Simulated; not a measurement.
## NMR shift of metallic CuAu3 from a Zeeman field

Aim: the contact shift that conduction electrons give to the nuclei of CuAu3, and how far it is converged.

Calculated with an electronic-structure code; DFT, PBE, plane-wave PAW, default files (PAW set soft_2), collinear spin, scalar-relativistic.

## (1) Set-up

Symmetry: Pm-3m, No. 221, cubic system. Conventional cell: a = 3.980 Å, b = 3.980 Å, c = 3.980 Å, α = 90.00°, β = 90.00°, γ = 90.00°. Au has 8 Au at 2.81 Å and 4 Cu at 2.81 Å nearest. Nearest to Cu lie 12 Au at 2.81 Å. Farther neighbours are not listed.

The cell is an entry of the Crystallography Open Database; it need not be the form that is stable at ambient conditions.

## (2) The crystal in a Zeeman field

A field acting on the spins alone polarises the electrons at the Fermi level, and through exchange the cores. The spin density that this leaves at a nucleus gives the contact field (2μ₀/3) μB ρ_s, and its ratio to B is the isotropic contact shift K; the spin-dipolar anisotropy is not included. The field, 200 T, is far above laboratory fields so that the moment stands clear of numerical noise; it splits the spins by 23 meV, against a smearing of 100 meV. The net moment comes from states near the Fermi level, so the mesh must be dense.

input.yaml reads:

```yaml
crystal:
  lattice:
    - [3.98, 0.0, 0.0]
    - [0.0, 3.98, 0.0]
    - [0.0, 0.0, 3.98]
  atoms:
    - { symbol: Au, position: [0.5, 0.5, 0.0] }
    - { symbol: Au, position: [0.5, 0.0, 0.5] }
    - { symbol: Au, position: [0.0, 0.5, 0.5] }
    - { symbol: Cu, position: [0.0, 0.0, 0.0] }
kpoints:
  mp_grid: { grid: [11, 11, 11] }
scf:
  lower_state_search: "off"
  occupations: { method: fermi_dirac, width: 0.1 }
  convergence: { dr2_threshold: 1.0e-10 }
hamiltonian:
  xc: pbe
output:
  efg:
    contact_densities: true
    quadrupole_moments_barn: { Au: 0.547, Cu: -0.22 }
  forces: false
  dos: { de: 0.02 }
  write_density: true
  write_potential: true
  elf: true
  volumetric_format: npy
magnetization:
  spin_polarized: true
  magnetic_field: 200
```

Command:

```bash
> dft run input.yaml --threads 4 --pin off --max-ram 8192MiB --backend cpu --events-out ev --progress --plain --runs-dir out
```

Numbers of over 12 decimals in the logs are rounded to 6 here.

What it wrote:

```text
[a pick of lines, long numbers rounded; other set-up, energy and force rows are left out]
Functional definition: PBE
Basis set: ecut = 420 eV, 1237 PW (Γ)
Symmetry: 48 space group operations
k-points: 56 of 1331
SCF iter   1: F=—  HF=-46077.937319 eV  |F-HF|=—  |Δ(HF+E_count)|=         —  Δρ=7.67e-2 (↑7.66e-2 ↓7.67e-2)  dr2=1.97e1  dr2_m=3.24e-6  M=0.007 μB ∫|m|=0.007 μB  β_m=1.00  ethr=3.10e-3  ⟨swp⟩=5.8  Hψ=16939  notcnv=0  defer=47
preconditioner: auto → Kerker (q_TF=auto, 2.815 Å⁻¹)  [metal: Δε(μ)=0.023 eV  Ē_g=10.763 eV  σ=0.100 eV  W_gap=0.06  n_scr=26 (ndim 8)  ℏωp=31.0 eV  f_vac=0.000  D(μ)=0.57/eV (n_scr^D=0)]
SCF iter   2: F=—  HF=-46074.781456 eV  |F-HF|=—  |Δ(HF+E_count)|=    3.16e0  Δρ=3.78e-2 (↑3.78e-2 ↓3.78e-2)  dr2=6.36e0  dr2_m=3.43e-7  M=0.007 μB ∫|m|=0.007 μB  β_m=0.30  ethr=3.10e-3  ⟨swp⟩=2.8  Hψ=10646  notcnv=0  defer=220
SCF iter   3: F=—  HF=-46071.750622 eV  |F-HF|=—  |Δ(HF+E_count)|=    3.03e0  Δρ=3.88e-2 (↑2.06e-2 ↓3.88e-2)  dr2=8.04e-1  dr2_m=3.28e-1  M=1.822 μB ∫|m|=1.822 μB  ethr=3.10e-3  ⟨swp⟩=2.2  Hψ=8782  notcnv=0  defer=220
SCF iter   4: F=—  HF=-46073.153376 eV  |F-HF|=—  |Δ(HF+E_count)|=         —  Δρ=3.22e-2 (↑3.22e-2 ↓2.12e-2)  dr2=7.17e-1  dr2_m=3.02e-1  M=0.132 μB ∫|m|=0.133 μB  β_m=0.30  ethr=1.06e-3  ⟨swp⟩=1.3  Hψ=5923  notcnv=0  defer=186
SCF iter   5: F=—  HF=-46073.212329 eV  |F-HF|=—  |Δ(HF+E_count)|=         —  Δρ=1.05e-2 (↑1.05e-2 ↓1.05e-2)  dr2=4.70e-1  dr2_m=8.56e-6  M=0.010 μB ∫|m|=0.010 μB  β_m=1.00  ethr=9.44e-4  ⟨swp⟩=5.5  Hψ=11199  notcnv=0  defer=182
SCF iter   6: F=—  HF=-46073.195188 eV  |F-HF|=—  |Δ(HF+E_count)|=   1.71e-2  Δρ=8.98e-3 (↑8.97e-3 ↓8.98e-3)  dr2=2.75e-1  dr2_m=9.20e-8  M=0.012 μB ∫|m|=0.012 μB  β_m=1.00  ethr=6.19e-4  ⟨swp⟩=1.4  Hψ=6098  notcnv=0  defer=200
SCF iter   7: F=—  HF=-46073.201336 eV  |F-HF|=—  |Δ(HF+E_count)|=   6.15e-3  Δρ=4.89e-3 (↑4.82e-3 ↓4.89e-3)  dr2=4.24e-2  dr2_m=1.19e-6  M=0.013 μB ∫|m|=0.013 μB  β_m=1.00  ethr=3.62e-4  ⟨swp⟩=2.3  Hψ=8194  notcnv=0  defer=200
SCF iter   8: F=—  HF=-46073.192482 eV  |F-HF|=—  |Δ(HF+E_count)|=   8.85e-3  Δρ=2.04e-3 (↑2.04e-3 ↓2.03e-3)  dr2=9.65e-3  dr2_m=4.94e-8  M=0.013 μB ∫|m|=0.013 μB  β_m=0.30  ethr=5.58e-5  ⟨swp⟩=1.0  Hψ=6048  notcnv=0  defer=228
SCF iter   9: F=—  HF=-46073.186471 eV  |F-HF|=—  |Δ(HF+E_count)|=   6.01e-3  Δρ=1.31e-3 (↑1.30e-3 ↓1.31e-3)  dr2=2.04e-3  dr2_m=3.42e-8  M=0.013 μB ∫|m|=0.013 μB  β_m=0.30  ethr=1.27e-5  ⟨swp⟩=2.1  Hψ=6212  notcnv=0  defer=228
SCF iter  10: F=—  HF=-46073.187974 eV  |F-HF|=—  |Δ(HF+E_count)|=   1.50e-3  Δρ=1.01e-3 (↑1.00e-3 ↓1.01e-3)  dr2=1.42e-3  dr2_m=1.30e-8  M=0.013 μB ∫|m|=0.013 μB  β_m=0.60  ethr=2.68e-6  ⟨swp⟩=2.0  Hψ=5685  notcnv=0  defer=228
SCF iter  11: F=—  HF=-46073.190049 eV  |F-HF|=—  |Δ(HF+E_count)|=   2.08e-3  Δρ=1.08e-3 (↑1.07e-3 ↓1.08e-3)  dr2=2.44e-3  dr2_m=2.12e-9  M=0.013 μB ∫|m|=0.013 μB  β_m=0.64  ethr=1.87e-6  ⟨swp⟩=2.0  Hψ=9167  notcnv=0  defer=228
SCF iter  12: F=—  HF=-46073.189620 eV  |F-HF|=—  |Δ(HF+E_count)|=   4.28e-4  Δρ=6.74e-4 (↑6.64e-4 ↓6.74e-4)  dr2=4.64e-4  dr2_m=1.62e-8  M=0.013 μB ∫|m|=0.013 μB  β_m=0.58  ethr=1.87e-6  ⟨swp⟩=2.0  Hψ=9168  notcnv=0  defer=228
SCF iter  13: F=—  HF=-46073.189657 eV  |F-HF|=—  |Δ(HF+E_count)|=   3.64e-5  Δρ=3.06e-4 (↑3.01e-4 ↓3.06e-4)  dr2=1.08e-4  dr2_m=4.79e-9  M=0.013 μB ∫|m|=0.013 μB  β_m=0.79  ethr=6.11e-7  ⟨swp⟩=2.0  Hψ=9154  notcnv=0  defer=228
SCF iter  14: F=—  HF=-46073.189691 eV  |F-HF|=—  |Δ(HF+E_count)|=   3.39e-5  Δρ=6.39e-5 (↑6.31e-5 ↓6.39e-5)  dr2=7.60e-6  dr2_m=1.41e-10  M=0.013 μB ∫|m|=0.013 μB  β_m=0.80  ethr=1.42e-7  ⟨swp⟩=2.0  Hψ=9159  notcnv=0  defer=228
SCF iter  15: F=—  HF=-46073.189686 eV  |F-HF|=—  |Δ(HF+E_count)|=   5.01e-6  Δρ=8.50e-6 (↑8.50e-6 ↓8.42e-6)  dr2=1.62e-7  dr2_m=6.34e-12  M=0.013 μB ∫|m|=0.013 μB  β_m=0.88  ethr=1.00e-8  ⟨swp⟩=2.0  Hψ=9175  notcnv=0  defer=228
SCF iter  16: F=—  HF=-46073.189679 eV  |F-HF|=—  |Δ(HF+E_count)|=   6.61e-6  Δρ=2.01e-6 (↑1.92e-6 ↓2.01e-6)  dr2=8.08e-9  dr2_m=2.34e-12  M=0.013 μB ∫|m|=0.013 μB  β_m=0.93  ethr=2.14e-10  ⟨swp⟩=2.0  Hψ=9090  notcnv=0  defer=228
SCF iter  17: F=—  HF=-46073.189679 eV  |F-HF|=—  |Δ(HF+E_count)|=  7.28e-11  Δρ=4.97e-7 (↑4.97e-7 ↓4.85e-7)  dr2=4.87e-10  dr2_m=5.80e-14  M=0.013 μB ∫|m|=0.013 μB  β_m=0.97  ethr=1.06e-11  ⟨swp⟩=2.3  Hψ=6940  notcnv=0  defer=228
SCF iter  18: F=-46073.189679 eV  HF=-46073.189679 eV  |F-HF|=7.28e-12  |Δ(HF+E_count)|=  1.46e-11  Δρ=8.51e-8 (↑8.33e-8 ↓8.51e-8)  dr2=2.04e-11  dr2_m=9.03e-16  M=0.013 μB ∫|m|=0.013 μB  ethr=1.00e-12  ⟨swp⟩=7.1  Hψ=17309  notcnv=0
SCF converged after 18 iterations
Magnetization: 0.0129 μB (38.0064 up, 37.9936 down)
Absolute magnetization: 0.0129 μB (∫|ρ↑−ρ↓|, with the PAW one-centre terms)
Per-site moments (μB) at R_I (Å): [(0.00250628, 1.160893), (0.00250628, 1.160893), (0.00250628, 1.160893), (0.00221495, 1.160893)]
Free energy (F): -46073.189679 eV
Fermi energy:    20.023876 eV
--- PAW observables at the nuclei: V_zz in 10²¹ V/m², potentials from the cell's mean, atoms counted from 1 ---
  atom   1  Au V_zz =    -5.125159   η = 0.0000   by run symmetry: allowed   C_q = -67.7874 MHz
            electrostatic potential = -16461.413195 V   contact ρ = 13078559.085243 e/Å³   contact ρ_s (e/Å³): all electrons +0.258523, valence +0.266412
  atom   2  Au V_zz =    -5.125159   η = 0.0000   by run symmetry: allowed   C_q = -67.7874 MHz
            electrostatic potential = -16461.413195 V   contact ρ = 13078559.085243 e/Å³   contact ρ_s (e/Å³): all electrons +0.258523, valence +0.266412
  atom   3  Au V_zz =    -5.125159   η = 0.0000   by run symmetry: allowed   C_q = -67.7874 MHz
            electrostatic potential = -16461.413195 V   contact ρ = 13078559.085243 e/Å³   contact ρ_s (e/Å³): all electrons +0.258523, valence +0.266412
  atom   4  Cu V_zz =    +0.000000   η = 0.0000   by run symmetry: forbidden   C_q = -0.0000 MHz
            electrostatic potential = -3769.247833 V   contact ρ = 147548.194578 e/Å³   contact ρ_s (e/Å³): all electrons +0.026296, valence +0.029884
--- Band table (eV; the first three rows and the last of 112) ---
  k-point 0 ↑: bands = ["-92.0746", "-85.7165", "-85.6987", "-85.6987", "-49.4693", "-49.4693", "-49.4693", "-37.2654", "-37.2654", "-37.2654", "-37.1287", "-37.1287", "-37.1287", "-37.0655", "-37.0655", "-37.0655", "10.0296", "12.4624", "13.2917", "13.2917", "13.2917", "13.4049", "13.4049", "15.8327", "15.8327", "15.8327", "17.0979", "17.0979", "18.0529", "18.3119", "18.3119", "18.4365", "18.4365", "18.4365", "18.5206", "18.5206", "18.5206", "20.9826", "20.9826", "20.9826", "25.9647", "25.9647", "26.7582", "29.7511", "29.7511", "29.7511"]
  k-point 1 ↑: bands = ["-92.0746", "-85.7161", "-85.6990", "-85.6987", "-49.4693", "-49.4693", "-49.4693", "-37.2632", "-37.2632", "-37.2616", "-37.1293", "-37.1293", "-37.1289", "-37.0697", "-37.0672", "-37.0672", "10.1279", "12.5219", "13.3186", "13.3432", "13.3432", "13.4213", "13.4787", "15.7921", "15.8448", "15.8448", "17.0321", "17.1105", "17.9831", "18.1329", "18.1329", "18.2717", "18.2915", "18.4367", "18.4448", "18.4448", "18.5207", "20.3621", "21.3740", "21.3740", "25.9413", "26.1971", "27.1650", "29.7686", "29.7686", "29.7695"]
  k-point 2 ↑: bands = ["-92.0746", "-85.7152", "-85.7000", "-85.6987", "-49.4693", "-49.4693", "-49.4693", "-37.2570", "-37.2570", "-37.2504", "-37.1311", "-37.1311", "-37.1292", "-37.0818", "-37.0717", "-37.0717", "10.4172", "12.6912", "13.3952", "13.4610", "13.4962", "13.4962", "13.6926", "15.6789", "15.8711", "15.8711", "16.8398", "17.1436", "17.4962", "17.4962", "17.7739", "18.1549", "18.2408", "18.2781", "18.2781", "18.4371", "18.5209", "19.1074", "22.2390", "22.2390", "25.8763", "26.0014", "28.7337", "29.5385", "29.5385", "29.8359"]
  k-point 55 ↓: bands = ["-92.0497", "-85.6805", "-85.6802", "-85.6802", "-49.4446", "-49.4446", "-49.4446", "-37.3163", "-37.2012", "-37.2008", "-37.2008", "-37.0695", "-37.0695", "-37.0371", "-37.0371", "-37.0368", "12.7598", "12.7789", "12.8475", "12.8475", "14.9814", "14.9814", "15.0429", "15.7153", "15.8206", "15.8206", "16.3287", "16.3287", "17.7507", "17.7507", "18.0168", "18.1100", "18.2932", "18.2932", "18.3569", "18.3569", "18.5013", "19.2637", "19.3470", "19.3470", "23.1083", "23.1083", "23.4961", "24.3717", "34.7494", "35.0855"]
```

The job ended after 3.5 s (4 threads of AMD EPYC 9B45 (Zen 5), shared host; peak memory 0.65 GiB; 11 s of CPU time).

The moment is 0.0129 μB a cell, a spin susceptibility of 8.98 × 10⁻⁶ emu per mole of atoms. With 7.769 T for 1 e/Å³:

| site | nucleus | contact shift (ppm) | from valence states | rest (mostly cores) |
| --- | --- | --- | --- | --- |
| Au | 197Au | 10000 | 10300 | -306 |
| Cu | 63Cu | 1020 | 1160 | -139 |

The split depends on the files: semicore shells that they treat as valence count in the first part.

## (3) Is the response linear?

The shift is a ratio that holds only while the moment grows in step with the field, so the field is doubled.

input.yaml: that of step 2 with these lines changed.

```diff
@@ -23,9 +23,4 @@
   forces: false
-  dos: { de: 0.02 }
-  write_density: true
-  write_potential: true
-  elf: true
-  volumetric_format: npy
 magnetization:
   spin_polarized: true
-  magnetic_field: 200
+  magnetic_field: 400
```

What it wrote:

```text
[a pick of lines, long numbers rounded; other set-up, energy and force rows are left out]
[...]
Basis set: ecut = 420 eV, 1237 PW (Γ)
Symmetry: 48 space group operations
k-points: 56 of 1331
[...]
SCF converged after 18 iterations
Magnetization: 0.0257 μB (38.0129 up, 37.9871 down)
Absolute magnetization: 0.0257 μB (∫|ρ↑−ρ↓|, with the PAW one-centre terms)
Per-site moments (μB) at R_I (Å): [(0.00500884, 1.160893), (0.00500884, 1.160893), (0.00500884, 1.160893), (0.00442716, 1.160893)]
Free energy (F): -46073.189902 eV
Fermi energy:    20.024046 eV
[...]
atom   1  Au V_zz =    -5.124995   η = 0.0000   by run symmetry: allowed   C_q = -67.7852 MHz
[...]
atom   2  Au V_zz =    -5.124995   η = 0.0000   by run symmetry: allowed   C_q = -67.7852 MHz
[...]
atom   3  Au V_zz =    -5.124995   η = 0.0000   by run symmetry: allowed   C_q = -67.7852 MHz
[...]
atom   4  Cu V_zz =    -0.000000   η = 0.0000   by run symmetry: forbidden   C_q = +0.0000 MHz
[...]
```

Run time: 2.8 s. Hardware: 4 threads; peak memory 0.63 GiB; 9.5 s of CPU time.

The moment goes from 0.0129 to 0.0257 μB, a factor of 2.00, and the shift of Au from 10000 to 10000 ppm. The response is linear on all sites, to 3 % of the larger of shift and valence part or 3 ppm; the largest move is -6 ppm, on Au.

## (4) How settled the numbers are

Each row names what differs in the settings from the first run, the PAW files staying the same unless named (PBE, default files (PAW set soft_2), mesh 11×11×11, fermi dirac smearing of 0.1 eV, cutoff 420 eV, 200 T). Shifts in ppm; times on 4 threads of AMD EPYC 9B45 (Zen 5), shared host.

```csv
run,time,χ_s (10⁻⁶ emu/mol),Au,Cu
first run,3.5 s,8.98,10000,1020
gaussian 0.1 eV,2.9 s,11.0,11800,1300
"r2SCAN, cutoff 500 eV",6.5 s,8.52,10800,1120
LDA,2.8 s,8.83,10100,1010
```

## (5) Results

```json
{"197Au contact shift": "10000 ppm", "63Cu contact shift": "1020 ppm", "spin susceptibility": "8.98 × 10⁻⁶ emu per mole of atoms"}
```

In words: The spin part of the Knight shift is 10000 ppm on Au and 1020 ppm on Cu in the first run. For its size, with shifts under 60 ppm counted as 60, Cu moves most with the settings. Another form of smearing at the same width (gaussian) changes the shift of Cu by +28 %; it is narrower in effect than Fermi-Dirac smearing, so mesh noise enters. No row of the table has a finer mesh on this cell, so the value may still hold a sampling error. Another functional changes the shift of Cu by +10 % (r2SCAN, with its higher cutoff) and -1.5 % (LDA). Over the rows of this table on the first cell the shift spans 10000 to 11800 ppm on Au and 1010 to 1300 ppm on Cu. 1 further run of this session (failed, refused or on trial settings) is not shown. The orbital shift is left out; on d- and f-block metals such as Au and Cu it can be large. Spin-orbit coupling is missing.

[Logs are printed without paths, hosts, clocks, repeated set-up lines and the standing remarks that a program may print on its own settings, such as how far it seeks lower states.]

[Hosts, paths, dates, database ids (printed as entryN), source tags and the programs' standing remarks are cut or masked in the printed files.]
